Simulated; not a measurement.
**ZrO2 (P2_1/c): V_O, q = 0**

How does the lattice of ZrO2 (P2_1/c) respond to V_O at charge 0, and which states lie at the filling edge? The model is a cell of 192 host atoms with 1 O taken out.

Calculated with an electronic-structure code; plane-wave PAW DFT, PBEsol; relaxation and single points of a defect supercell.

Report form: the programs' logs are mostly left out.

## Step 1: The structure

The cell holds 191 atoms: 64 Zr and 127 O. Cell: a = 14.860 Å, b = 13.458 Å, c = 14.622 Å, α = 63.7°, β = 65.4°, γ = 61.9°. It derives from ZrO2 (space group P2_1/c). Nearest the centre at fractional (0.484, 0.437, 0.598): Zr30 at 2.05 Å, Zr96 at 2.06 Å, Zr79 at 2.15 Å, O85 at 2.54 Å, O166 at 2.58 Å, O178 at 2.80 Å, O35 at 2.80 Å, O140 at 2.83 Å.

Screening for the image-charge correction: ε∞ = principal values (5.00, 5.46, 5.47), ε0 = principal values (16.87, 21.49, 23.56), computed on the host (DFPT, PBEsol).

The cell's shortest repeat is 13.5 Å.

## Step 2: Geometry, PBEsol

Each atom starts 0.04 Å or so off its site in a random direction. Forces are taken at the zone centre alone.

The input, q0.relax/input.yaml:

```yaml
crystal:
  lattice:
    - [-0.87669963, 5.21122792, 5.2229316]
    - [4.25120869, 0.0, 5.2158191]
    - [5.12790832, 5.21122792, -0.0071125]
  atoms:
    - { symbol: Zr, position: [0.012203, 0.778323, 0.944525] }
    - { symbol: Zr, position: [0.512203, 0.278323, 0.444525] }
    - { symbol: Zr, position: [0.055475, 0.235051, 0.487797] }
    - { symbol: Zr, position: [0.555475, 0.735051, 0.987797] }
    - { symbol: Zr, position: [0.444525, 0.264949, 0.012203] }
    - { symbol: Zr, position: [0.944525, 0.764949, 0.512203] }
    - { symbol: Zr, position: [0.487797, 0.721677, 0.555475] }
    - { symbol: Zr, position: [0.987797, 0.221677, 0.055475] }
    - { symbol: O, position: [0.467447, 0.3739, 0.696078] }
    - { symbol: O, position: [0.967447, 0.8739, 0.196078] }
    - { symbol: O, position: [0.303922, 0.037425, 0.032553] }
    - { symbol: O, position: [0.803922, 0.537425, 0.532553] }
    - { symbol: O, position: [0.363433, 0.657054, 0.894285] }
    - { symbol: O, position: [0.863433, 0.157054, 0.394285] }
    - { symbol: O, position: [0.394285, 0.085228, 0.363433] }
    - { symbol: O, position: [0.894285, 0.585228, 0.863433] }
    - { symbol: O, position: [0.105715, 0.414772, 0.136567] }
    - { symbol: O, position: [0.605715, 0.914772, 0.636567] }
    - { symbol: O, position: [0.136567, 0.842946, 0.605715] }
    - { symbol: O, position: [0.636567, 0.342946, 0.105715] }
    - { symbol: O, position: [0.196078, 0.462575, 0.467447] }
    - { symbol: O, position: [0.696078, 0.962575, 0.967447] }
    - { symbol: O, position: [0.032553, 0.1261, 0.803922] }
    - { symbol: O, position: [0.532553, 0.6261, 0.303922] }
  supercell: [2, 2, 2]
  defects: [{ vacancy: 33 }]
basis:
  ecutwfc: 420
  xc_grid: 2
hamiltonian:
  xc: pbesol
  pseudopotentials: { kind: paw, paw: { folder: soft_1 }, xc_functional: pbe }
kpoints:
  mp_grid: { grid: [1, 1, 1] }
scf:
  occupations: { method: fixed }
  max_iter: 100
output:
  forces: true
  charged_corrections:
    epsilon: [[5.4, 0.0, 0.17], [0.0, 5.46, 0.0], [0.17, 0.0, 5.07]]
    static_epsilon: [[23.33, 0.0, 1.23], [0.0, 21.49, 0.0], [1.23, 0.0, 17.1]]
    defect_position: [0.483723, 0.43695, 0.598039]
relax:
  f_tol: 0.02
  max_steps: 60
  random_displacement: { amplitude: 0.04, seed: 2316 }
checkpoint:
  write: "../q0.relax.run"
  compress: false
  write_wavefunctions: true
  write_every: 100000
```

Command:

```
$ dft run input.yaml --threads 32 --pin off --max-ram 84787MiB --backend cuda --events-out ev --progress --plain --runs-dir out --max-vram 78GiB
```

It took 11 s on 1 × NVIDIA GB200 with 32 threads of Arm Neoverse V2, shared host; peak memory 2.2 GiB; 40 s of CPU time.

Step by step:

| step | energy less that of the first step (eV) | largest force component (eV/Å) |
| --- | --- | --- |
| 1 | 0.0000 | 1.6596 |
| 2 | -1.9286 | 0.7601 |
| 3 | -2.7060 | 0.0949 |
| 4 | -2.7184 | 0.0754 |
| 5 | -2.7196 | 0.0347 |
| 6 | -2.7198 | 0.0329 |
| 7 | -2.7199 | 0.0247 |
| 8 | -2.7203 | 0.0038 |

The atoms that moved most (Å, from the sites as typed, ahead of the random displacement, the mean shift of all atoms taken out):

| atom | dx | dy | dz | length |
| --- | --- | --- | --- | --- |
| O140 | -0.032 | -0.061 | 0.056 | 0.089 |
| O85 | -0.080 | 0.007 | -0.014 | 0.081 |
| O35 | -0.028 | -0.035 | 0.060 | 0.075 |
| O22 | 0.025 | 0.045 | -0.014 | 0.054 |
| O166 | 0.006 | 0.031 | -0.037 | 0.049 |
| O178 | 0.021 | 0.011 | -0.026 | 0.035 |
| Zr30 | -0.018 | -0.019 | 0.022 | 0.034 |
| O33 | -0.012 | 0.018 | 0.023 | 0.031 |

The largest force component ends at 0.0038 eV/Å, within the tolerance of 0.02 eV/Å. The energy fell by 2.72 eV, counted from the randomly displaced start.

The atoms nearest to the centre after the run:

| atom | distance (Å) |
| --- | --- |
| Zr30 | 2.020 |
| Zr96 | 2.063 |
| Zr79 | 2.169 |
| O85 | 2.465 |
| O166 | 2.529 |
| O35 | 2.727 |
| O140 | 2.766 |
| O178 | 2.774 |
| O22 | 2.785 |

## Step 3: Single point

The input, q0.gamma/input.yaml:

```yaml
crystal:
  checkpoint: "../q0.relax.run"
  host: checkpoint
basis:
  ecutwfc: 420
  xc_grid: 2
hamiltonian:
  xc: pbesol
  pseudopotentials: { kind: paw, paw: { folder: soft_1 }, xc_functional: pbe }
kpoints:
  mp_grid: { grid: [1, 1, 1] }
scf:
  occupations: { method: fixed }
  max_iter: 100
output:
  forces: true
  charged_corrections:
    epsilon: [[5.4, 0.0, 0.17], [0.0, 5.46, 0.0], [0.17, 0.0, 5.07]]
    static_epsilon: [[23.33, 0.0, 1.23], [0.0, 21.49, 0.0], [1.23, 0.0, 17.1]]
    defect_position: [0.483723, 0.43695, 0.598039]
  eigenvalues: true
checkpoint:
  read: "../q0.relax.run"
  write: "../q0.gamma.run"
  compress: false
  write_wavefunctions: false
  write_every: 100000
```

Wall time 2 s (1 × NVIDIA GB200 with 32 threads); peak memory 1.8 GiB; 4.8 s of CPU time.

## Step 4: Levels and charges at this geometry

The energy is taken again at one point at (¼, ¼, ¼), on the same structure. This run also reports how far each state near the gap is spread.

The sampling is now one point at (¼, ¼, ¼).

q0.quarter/input.yaml, as its differences from q0.gamma/input.yaml of step 3:

```diff
@@ -10,3 +10,3 @@
 kpoints:
-  mp_grid: { grid: [1, 1, 1] }
+  mp_grid: { grid: [1, 1, 1], shift: [0.25, 0.25, 0.25] }
 scf:
@@ -21,5 +21,6 @@
   eigenvalues: true
+  eigenstates: { localisation: true }
 checkpoint:
   read: "../q0.relax.run"
-  write: "../q0.gamma.run"
+  write: "../q0.quarter.run"
   compress: false
```

Wall time 4.6 s (1 × NVIDIA GB200 with 32 threads); peak memory 2.2 GiB; 50 s of CPU time.

Under PBEsol at one point at (¼, ¼, ¼) the largest force component on this structure is 0.02 eV/Å.

States next to the filling edge at the first k-point, on the run's own zero (eigenstates.tsv). The participation number counts the atoms that a state is spread over, of 191; bands count from 0.

| spin | band | energy (eV) | occupation | participation | largest share on | share |
| --- | --- | --- | --- | --- | --- | --- |
| both | 759 | 10.125 | 2.00 | 75.4 | O58 | 0.03 |
| both | 760 | 10.155 | 2.00 | 48.9 | O57 | 0.05 |
| both | 761 | 10.200 | 2.00 | 52.4 | O118 | 0.03 |
| both | 762 | 10.294 | 2.00 | 46.6 | O70 | 0.04 |
| both | 763 | 10.364 | 2.00 | 51.5 | O80 | 0.03 |
| both | 764 | 13.264 | 2.00 | 7.6 | Zr96 | 0.21 |
| both | 765 | 14.067 | 0.00 | 135.9 | Zr30 | 0.01 |
| both | 766 | 14.166 | 0.00 | 113.4 | Zr30 | 0.02 |
| both | 767 | 14.181 | 0.00 | 112.0 | Zr96 | 0.03 |
| both | 768 | 14.244 | 0.00 | 58.7 | Zr30 | 0.09 |
| both | 769 | 14.325 | 0.00 | 100.3 | Zr96 | 0.03 |

Under PBEsol at one point at (¼, ¼, ¼), the highest filled state is spread over 8 of 191 atoms, and the lowest empty one, 0.80 eV above it, is spread over 136 of 191 atoms.

## Step 5: Single point on the relaxed structure

The relaxed structure is kept and the sampling changed to a 2×2×2 shifted mesh.

The sampling is now a 2×2×2 shifted mesh.

q0.mesh/input.yaml, as its differences from q0.quarter/input.yaml of step 4:

```diff
@@ -10,3 +10,3 @@
 kpoints:
-  mp_grid: { grid: [1, 1, 1], shift: [0.25, 0.25, 0.25] }
+  mp_grid: { grid: [2, 2, 2], shift: [0.5, 0.5, 0.5] }
 scf:
@@ -21,6 +21,5 @@
   eigenvalues: true
-  eigenstates: { localisation: true }
 checkpoint:
   read: "../q0.relax.run"
-  write: "../q0.quarter.run"
+  write: "../q0.mesh.run"
   compress: false
```

The job ended after 5.8 s (1 × NVIDIA GB200 with 32 threads; peak memory 2 GiB; 19 s of CPU time).

Under PBEsol at a 2×2×2 shifted mesh the largest force component on this structure is 0.01 eV/Å. Filled and empty levels lie 0.78 eV apart.

## Step 6: Results

```json
{
 "charge": "0",
 "total moment": "none, the run has no spin polarisation",
 "energy gained in the first finished relaxation of this state as set up": "2.72 eV, from the randomly displaced start",
 "largest displacement from the ideal sites": "0.09 Å",
 "atoms nearest to the centre": "Zr 2.02, Zr 2.06, Zr 2.17, O 2.46, O 2.53, O 2.73, O 2.77, O 2.77, O 2.78 Å",
 "highest filled state at the first k-point": "spread over 8 of 191 atoms",
 "lowest empty state at the first k-point": "0.80 eV above it, spread over 136 of 191 atoms"
}
```

**Reading.** At charge 0 the cell relaxes by 2.72 eV from its start (a figure that depends in part on that start) in its first finished relaxation; after the last one (PBEsol) atoms stand up to 0.09 Å from the ideal sites; at the first k-point the highest filled state is spread over 8 of 191 atoms and the lowest empty one lies 0.80 eV above it. place-levels (PBEsol) holds charge 0 at 0 μB, and puts (+1/0) at 3.03 eV above the valence top, with a gap of 3.60 eV. The energy fell by 2.720 eV from the randomly displaced start; against the sites as typed, O140 ends farthest off, by 0.09 Å, once the mean shift is taken out. Keep in mind: PBEsol makes the gap too small and tends to spread out bound carriers.

[Logs are printed without paths, hosts, clocks, repeated set-up lines and the standing remarks that a program may print on its own settings, such as how far it seeks lower states.]

[Hosts, paths, dates, database ids (printed as entryN), source tags and the programs' standing remarks are cut or masked in the printed files.]

[A defect's name tells the site on which it was built; relaxed atoms can leave that site.]

[For some hosts the program warned that the k-mesh of the response run may be too coarse for force constants and the static dielectric constant; such warnings are not shown here.]
